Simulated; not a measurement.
## How LiBr (Fm-3m) expands on warming

Aim: the lattice, expansion, heat capacity and bulk modulus of LiBr as it warms.

What experiment has found for this phase:
- volume expansion coefficient 149.4 1e-6/K and heat capacity C_P per formula unit 48.9 J/mol/K near room temperature (given in “High-Throughput Prediction of Finite-Temperature Properties using the Quasi-Harmonic Approximation”, 2016, arXiv:1603.06924)
- volume expansion coefficient 146.7 1e-6/K near room temperature (given in “Descriptors for thermal expansion in solids”, 2017, arXiv:1701.03966)

Program: an electronic-structure code. Level of theory: DFT LDA, scalar-relativistic, plane waves, PAW. Results are calculated unless marked as measured.

**1. The structure**

The structure is cubic, space group Fm-3m (No. 225). Conventional cell: a = 5.501 Å, b = 5.501 Å, c = 5.501 Å, α = 90.00°, β = 90.00°, γ = 90.00°. Nearest to Li lie 6 Br at 2.75 Å. Br has 6 Li at 2.75 Å nearest. Farther neighbours and most contacts between anions are not listed.

**2. A first coarse run**

A cheap single point shows whether the cell is a metal or an insulator and how far it is from rest; that sets the k-mesh and the occupations of what follows.

input.yaml

```yaml
crystal:
  lattice:
    - [0.0, 2.75065, 2.75065]
    - [2.75065, 0.0, 2.75065]
    - [2.75065, 2.75065, 0.0]
  atoms:
    - { symbol: Li, position: [0.0, 0.0, 0.0] }
    - { symbol: Br, position: [0.5, 0.5, 0.5] }
kpoints:
  mp_grid: { grid: [6, 6, 6] }
hamiltonian:
  xc: lda
scf:
  occupations: { method: gaussian, width: 0.1 }
output:
  forces: true
  stress: true
  eigenvalues: true
```

Started as:

```
> dft run input.yaml --threads 4 --pin off --max-ram 16384MiB --backend cpu --events-out ev --progress --plain --runs-dir out
```

Numbers of over 12 decimals in the logs are rounded to 6 here.

Log:

```text
Engine: dft, aarch64-unknown-linux-gnu
Pseudopotentials: kind: paw
Pseudopotential: Li, paw, valence charge 3, recommended cutoff 420 eV (normal), Li.paw
Pseudopotential: Br, paw, valence charge 7, recommended cutoff 420 eV (normal), Br.paw
Functional definition: SPW92
  exchange = slater_x
  correlation = pw_c
Crystal: 2 atoms, lattice volume = 41.623 Å³
Basis set: ecut = 420 eV, 869 PW (Γ)
Bands: 9, of which v1, the nominal top of the filled ones, is band 5 counted from 1 (4 counted from 0)
Symmetry: 48 space group operations
Space group: Fm-3m (ITA 225), of the structure as read, at distance tolerance 3.5e-5 Å
k-points: 16 of 216
Non-local potential: Li, projectors of the file, l = 0: 3, l = 1: 2, l = 2: 1
Non-local potential: Br, projectors of the file, l = 0: 2, l = 1: 2, l = 2: 2
PAW form: soft (Blöchl's): semilocal exchange-correlation on the pseudo side does not see the compensation charge
PAW frozen core: Br, regenerated for the run's functional, and the local potential with it (the file was generated under x = pbe(κ = 0.804, μ = 0.219515), c = pbe(β = 0.066725))
PAW one-centre angular grid: Li, 110 points (default); XC on 64 Gauss nodes
PAW one-centre angular grid: Br, 110 points (default); XC on 64 Gauss nodes
Initial density: superposition of atomic densities (neutral atoms: chi_scale 0, normalization atom), corrected by the library's trained network
Initial wavefunctions: pseudopotential atomic-orbital guess
Functional: x = slater, c = lda
SCF iter   1: F=—  HF=-2898.640834 eV  |F-HF|=—  |Δ(HF+E_count)|=         —  Δρ=4.78e-3  dr2=4.46e-3  ethr=1.77e-3  ⟨swp⟩=5.6  Hψ=1002  notcnv=0
preconditioner: auto → none  [insulator: Δε(μ)=4.641 eV  Ē_g=12.750 eV  σ=0.100 eV  W_gap=1.00  n_scr=8 (ndim 8)  ℏωp=16.3 eV  f_vac=0.000  D(μ)=0.00/eV (n_scr^D=0)  ε∞_Penn≈2.6]
SCF iter   2: F=—  HF=-2898.636739 eV  |F-HF|=—  |Δ(HF+E_count)|=   4.09e-3  Δρ=2.17e-3  dr2=9.52e-4  ethr=4.46e-5  ⟨swp⟩=2.0  Hψ=329  notcnv=0
SCF iter   3: F=—  HF=-2898.635934 eV  |F-HF|=—  |Δ(HF+E_count)|=   8.05e-4  Δρ=1.31e-4  dr2=4.54e-6  ethr=9.52e-6  ⟨swp⟩=2.0  Hψ=160  notcnv=0
SCF iter   4: F=—  HF=-2898.635937 eV  |F-HF|=—  |Δ(HF+E_count)|=   2.50e-6  Δρ=2.51e-5  dr2=1.48e-7  ethr=4.54e-8  ⟨swp⟩=2.8  Hψ=220  notcnv=0
iter 5 did not close the SCF: its close was put off for the readings that it lacked (scf_convergence_deferred on its scf_iter line)
SCF iter   5: F=-2898.635937 eV  HF=-2898.635937 eV  |F-HF|=3.88e-9  |Δ(HF+E_count)|=   4.53e-8  Δρ=7.39e-6  dr2=8.94e-9  ethr=1.48e-9  ⟨swp⟩=2.1  Hψ=209  notcnv=0
SCF iter   6: F=-2898.635937 eV  HF=-2898.635937 eV  |F-HF|=1.79e-10  |Δ(HF+E_count)|=   1.93e-9  Δρ=1.60e-6  dr2=3.90e-10  ethr=8.94e-11  ⟨swp⟩=2.8  Hψ=564  notcnv=0
SCF 1 converged in 6 iterations: F = -2898.635937 eV  dr2 = 3.90e-10
  greatest PAW one-centre occupation: 1.000 electrons in one spin orbital (limit 2), on the Li atom at site 0 (counted from 0), in its partial waves of l = 0
SCF converged after 6 iterations
Free energy (F): -2898.635937 eV
Harris-Foulkes:  -2898.635937 eV  (|F-HF|=1.79e-10)
Internal energy: -2898.635937 eV  (E = F + TS)
E sigma→0 (E₀):  -2898.635937 eV
Fermi energy:    4.112442 eV
--- Per-component energies (eV) ---
  E_band       = -102.825470
  E_kinetic    = 155.814501
  E_local      = -313.398218  (includes V_loc(G=0)·N_el)
  E_nonlocal   = 38.735806
  E_hartree    = 79.520692
  E_xc         = -272.436457
  E_vxc        = -119.436402  (∫ρ·V_xc dr)
  E_paw        = -2179.153671  (= ΣΔE_a)
  E_vpaw       = -23.582391  (= ΣTr[D̂ρ^β])
  E_aug_tail   = 0.000003  (compensation charges beyond the density's cutoff)
  E_ewald      = -407.925104
  E_core_change = 0.206511  (= ΣΔE_core)
  E_smearing   = -0.000000  (= −TS)
  E_closure    = 0.000000  (closes the sum)
  Σ components = -2898.635937   (vs F -2898.635937, Δ=0.00e0)
--- Forces (eV/Å), atoms counted from 1 ---
  atom   1  Li    -0.00000000    -0.00000000    -0.00000000
  atom   2  Br    -0.00000000     0.00000000    -0.00000000
  max |Σ_I F_I| component: 5.70e-30 eV/Å
--- Stress (GPa, compression-positive) ---
       -2.787180      -0.000000       0.000000
       -0.000000      -2.787180       0.000000
        0.000000       0.000000      -2.787180
  P = ⅓ Tr σ = -2.7872 GPa (-27.872 kbar)
--- Band table (eV; the first three rows and the last of 16) ---
  k-point 0: bands = ["-41.5188", "-11.7088", "1.7897", "1.7897", "1.7897", "6.4328", "12.1659", "12.1659", "12.1659"]
  k-point 1: bands = ["-41.5185", "-11.5999", "0.8217", "1.7179", "1.7179", "7.2278", "11.1773", "11.5617", "11.5617"]
  k-point 2: bands = ["-41.5179", "-11.3656", "-0.5671", "1.5869", "1.5869", "7.3816", "10.1901", "10.1901", "12.0986"]
  k-point 15: bands = ["-41.5172", "-11.0508", "-0.8026", "0.0629", "0.6291", "8.7643", "9.9176", "11.3524", "12.1100"]
```

Wall time 0.26 s (4 threads of Arm Neoverse V2, shared host); peak memory 0.26 GiB.

Numbers from this step:

| Item | Value |
| --- | --- |
| pressure | -2.787 GPa |
| gap on the k-mesh | 4.643 eV |
| volume per atom | 20.81 Å³ |

The start is under -2.8 GPa at this level and looks like an insulator or semiconductor on this mesh.

**3. Relaxation**

Phonons are second derivatives about a minimum, so cell and atoms are relaxed first, inside the symmetry of the start.

input.yaml, the sections that differ from step 2:

```yaml
kpoints:
  mp_grid: { grid: [8, 8, 8] }
scf:
  occupations: { method: gaussian, width: 0.02 }
relax:
  adjacent_minimum: "off"
  f_tol: 0.005
  max_steps: 80
  cell: { stress_tol: 0.05 }
# crystal, hamiltonian, output: as in step 2
```

Log:

```text
[...]
Crystal: 2 atoms, lattice volume = 41.623 Å³
Basis set: ecut = 420 eV, 869 PW (Γ)
Bands: 9, of which v1, the nominal top of the filled ones, is band 5 counted from 1 (4 counted from 0)
Symmetry: 48 space group operations
[...]
k-points: 29 of 512
[...]
SCF iter   1: F=—  HF=-2898.641239 eV  |F-HF|=—  |Δ(HF+E_count)|=         —  Δρ=4.79e-3  dr2=4.49e-3  ethr=1.77e-3  ⟨swp⟩=5.1  Hψ=1911  notcnv=0
[...]
SCF iter   6: F=-2898.636326 eV  HF=-2898.636326 eV  |F-HF|=5.91e-12  |Δ(HF+E_count)|=   1.15e-9  Δρ=1.18e-6  dr2=1.61e-10  ethr=6.24e-11  ⟨swp⟩=2.0  Hψ=857  notcnv=0
SCF 1 converged in 6 iterations: F = -2898.636326 eV  dr2 = 1.61e-10
[...]
relax step   1: F+E_penalty+E_count = -2898.63632589 eV  Δ(F+E_penalty+E_count) = +0.000e0 eV  max|allowed force component| = 2.699e-29 eV/Å  Δτ_max = 0.0000 Å  P = -2.794 GPa  Ω = 41.623 Å³  (6 SCF iters, dr2 threshold 1.00e-7 eV, accepted)
Crystal: 2 atoms, lattice volume = 37.377 Å³
Basis set: ecut = 420 eV, 725 PW (Γ)
[...]
iter 1 solved again at ethr=2.38e-5 eV; its pass at ethr=3.10e-3 eV (dr2=2.38e-3 eV) is discarded
[...]
SCF iter   5: F=-2898.677211 eV  HF=-2898.677211 eV  |F-HF|=5.85e-10  |Δ(HF+E_count)|=   3.39e-8  Δρ=2.82e-6  dr2=1.37e-9  ethr=1.20e-9  ⟨swp⟩=2.9  Hψ=904  notcnv=0
SCF 2 converged in 5 iterations: F = -2898.677211 eV  dr2 = 1.37e-9
relax step   2: F+E_penalty+E_count = -2898.67721068 eV  Δ(F+E_penalty+E_count) = -4.088e-2 eV  max|allowed force component| = 2.153e-30 eV/Å  Δτ_max = 0.0000 Å  P = +0.048 GPa  Ω = 37.377 Å³  energy of the carried Pulay correction = +6.273e-4 eV  (5 SCF iters, dr2 threshold 2.00e-7 eV, accepted)
[...]
SCF iter   5: F=-2898.676543 eV  HF=-2898.676543 eV  |F-HF|=1.36e-12  |Δ(HF+E_count)|=  1.82e-12  Δρ=1.05e-7  dr2=1.37e-12  ethr=1.00e-12  ⟨swp⟩=6.6  Hψ=1242  notcnv=0
SCF 3 converged in 5 iterations: F = -2898.676543 eV  dr2 = 1.37e-12
relax step   3: F+E_penalty+E_count = -2898.67654266 eV  Δ(F+E_penalty+E_count) = +6.680e-4 eV  max|allowed force component| = 2.753e-30 eV/Å  Δτ_max = 0.0000 Å  P = +0.049 GPa  Ω = 37.377 Å³  stress off target by 4.92e-2 GPa  SCF on the basis re-selected at this cell (its energy is not comparable with the rows above)  (5 SCF iters)
basis re-selected at this cell: Δ(F+E_penalty+E_count) = +6.680e-4 eV, ΔP = +0.002 GPa vs the last step (what re-selecting the basis moved, of the pressure what is left beyond the Pulay correction that the steps carried, after the strain that the cell walked since its last selection, with what the two solves' SCF thresholds leave and, on support functions, any second-order correction that the steps lacked; it is no m [...]
SCF converged after 5 iterations
Free energy (F): -2898.676543 eV
[...]
Internal energy: -2898.676543 eV  (E = F + TS)
E sigma→0 (E₀):  -2898.676543 eV
Fermi energy:    5.365478 eV
[...]
--- Stress (GPa, compression-positive) ---
        0.049245      -0.000000      -0.000000
       -0.000000       0.049245       0.000000
       -0.000000       0.000000       0.049245
  P = ⅓ Tr σ = 0.0492 GPa (0.492 kbar)
--- Band table (eV; the first three rows and the last of 29) ---
[...]
--- Relaxed structure (2 steps of the walk, 2 accepted, 1 SCFs on fresh bases) ---
  F+E_penalty+E_count = -2898.67654266 eV   max|allowed force component| = 2.753e-30 eV/Å   (the final SCF, on the basis selected at the relaxed cell)
  cell:  # Å, volume = 37.3773 Å³
    - [0, 2.653746, 2.653746]
    - [2.653746, 0, 2.653746]
    - [2.653746, 2.653746, 0]
  atoms:
    - { symbol: Li, position: [0, 0, 0] }
    - { symbol: Br, position: [0.5, 0.5, 0.5] }
```

Run time: 0.86 s. Hardware: 4 threads; peak memory 0.29 GiB.

Relaxation path:

```
step  energy less that of the first step (eV)  largest force component (eV/Å)  pressure (GPa)  volume (Å³)
   1                                   0.0000                          0.0000           -2.79        41.62
   2                                  -0.0409                          0.0000            0.05        37.38
  3*                                  -0.0402                          0.0000            0.05        37.38
```

Relaxation steps marked * repeat the geometry before them on a plane-wave basis chosen anew for their cell, so energy and pressure can jump there.

The run keeps the 48 symmetry operations that it works with, so distortions that break them were not tested.

```
conventional cell, symmetrised  before  after   change
                         a (Å)   5.501  5.307   -3.5 %
                         b (Å)   5.501  5.307   -3.5 %
                         c (Å)   5.501  5.307   -3.5 %
              volume (Å³/atom)   20.81  18.69  -10.2 %
```

Final coordinates:

```xyz
2
Lattice="0.0000 2.6537 2.6537 2.6537 0.0000 2.6537 2.6537 2.6537 0.0000" Properties=species:S:1:pos:R:3 pbc="T T T"
Li    0.0000    0.0000    0.0000
Br    2.6537    2.6537    2.6537
```

Numbers from this step:

| Item | Value |
| --- | --- |
| pressure | 0.04924 GPa |
| gap on the k-mesh | 5.158 eV |
| volume per atom | 18.69 Å³ |

The relaxation ends with a pressure of 0.05 GPa.

**4. A second relaxation**

The relaxation is run once more from where the first one ended, as the script does after a large change of volume or of the gap, with mesh and occupations reviewed.

input.yaml: that of step 3 with these lines changed.

```diff
@@ -2,5 +2,5 @@
   lattice:
-    - [0.0, 2.75065, 2.75065]
-    - [2.75065, 0.0, 2.75065]
-    - [2.75065, 2.75065, 0.0]
+    - [0.0, 2.6537457258, 2.6537457258]
+    - [2.6537457258, 0.0, 2.6537457258]
+    - [2.6537457258, 2.6537457258, 0.0]
   atoms:
```

Log:

```text
[...]
Crystal: 2 atoms, lattice volume = 37.377 Å³
Basis set: ecut = 420 eV, 725 PW (Γ)
Bands: 9, of which v1, the nominal top of the filled ones, is band 5 counted from 1 (4 counted from 0)
Symmetry: 48 space group operations
[...]
k-points: 29 of 512
[...]
P = ⅓ Tr σ = 0.0492 GPa (0.492 kbar)
--- Band table (eV; the first three rows and the last of 29) ---
[...]
--- Relaxed structure (1 steps of the walk, 1 accepted, 1 SCFs on fresh bases) ---
[...]
cell:  # Å, volume = 37.3773 Å³
    - [0.0, 2.6537457258, 2.6537457258]
    - [2.6537457258, 0.0, 2.6537457258]
    - [2.6537457258, 2.6537457258, 0.0]
  atoms:
    - { symbol: Li, position: [0.0, 0.0, 0.0] }
    - { symbol: Br, position: [0.5, 0.5, 0.5] }
[key lines of the parts left out:]
SCF converged after 3 iterations
Free energy (F): -2898.676543 eV
Fermi energy:    5.365479 eV
```

Elapsed: 0.57 s, on 4 threads; peak memory 0.28 GiB; 1.6 s of CPU time.

Little changed from the start: no atom moved by 0.005 Å and no cell edge by 0.1 %.

Numbers from this step:

* pressure: 0.04925 GPa

**5. Tight relaxation**

The relaxation is repeated with tighter thresholds on force and stress, since phonons are sensitive to what is left; a change of mesh or smearing in the input moves the cell too.

input.yaml, the sections that differ from step 4:

```yaml
scf:
  occupations: { method: fixed }
relax:
  adjacent_minimum: "off"
  f_tol: 0.001
  max_steps: 60
  cell: { stress_tol: 0.01 }
# crystal, kpoints, hamiltonian, output: as in step 4
```

Log:

```text
[...]
Crystal: 2 atoms, lattice volume = 37.377 Å³
Basis set: ecut = 420 eV, 725 PW (Γ)
Bands: 9, of which v1, the nominal top of the filled ones, is band 5 counted from 1 (4 counted from 0)
Symmetry: 48 space group operations
[...]
k-points: 29 of 512
[...]
-0.000000      -0.000000       0.002719
  P = ⅓ Tr σ = 0.0027 GPa (0.027 kbar)
--- Band table (eV; the first three rows and the last of 29) ---
[...]
--- Relaxed structure (2 steps of the walk, 2 accepted, 1 SCFs on fresh bases) ---
[...]
cell:  # Å, volume = 37.4293 Å³
    - [0, 2.654977, 2.654977]
    - [2.654977, 0, 2.654977]
    - [2.654977, 2.654977, 0]
  atoms:
    - { symbol: Li, position: [0, 0, 0] }
    - { symbol: Br, position: [0.5, 0.5, 0.5] }
[key lines of the parts left out:]
SCF converged after 4 iterations
Free energy (F): -2898.676553 eV
Fermi energy:    2.772893 eV
```

It took 0.75 s on 4 threads; peak memory 0.28 GiB.

Little changed from the start: no atom moved by 0.005 Å and no cell edge by 0.1 %.

This step gave:

```
pressure          : 0.002719 GPa
gap on the k-mesh : 5.150 eV
volume per atom   : 18.71 Å³
```

The residual pressure is 0.0027 GPa, small enough for phonons.

[end of part 1 of 5]

[Logs are printed without paths, hosts, clocks, repeated set-up lines and the standing remarks that a program may print on its own settings, such as how far it seeks lower states.]

[Hosts, paths, dates, database ids (printed as entryN), source tags and the programs' standing remarks are cut or masked in the printed files.]

[A step with changed settings may run another functional than the one named; its input shows which.]

[Pressures of single members of a volume series are the stress at the run's cutoff; with an incomplete basis they can lie off −dE/dV of the same runs, and they are not shown converged.]
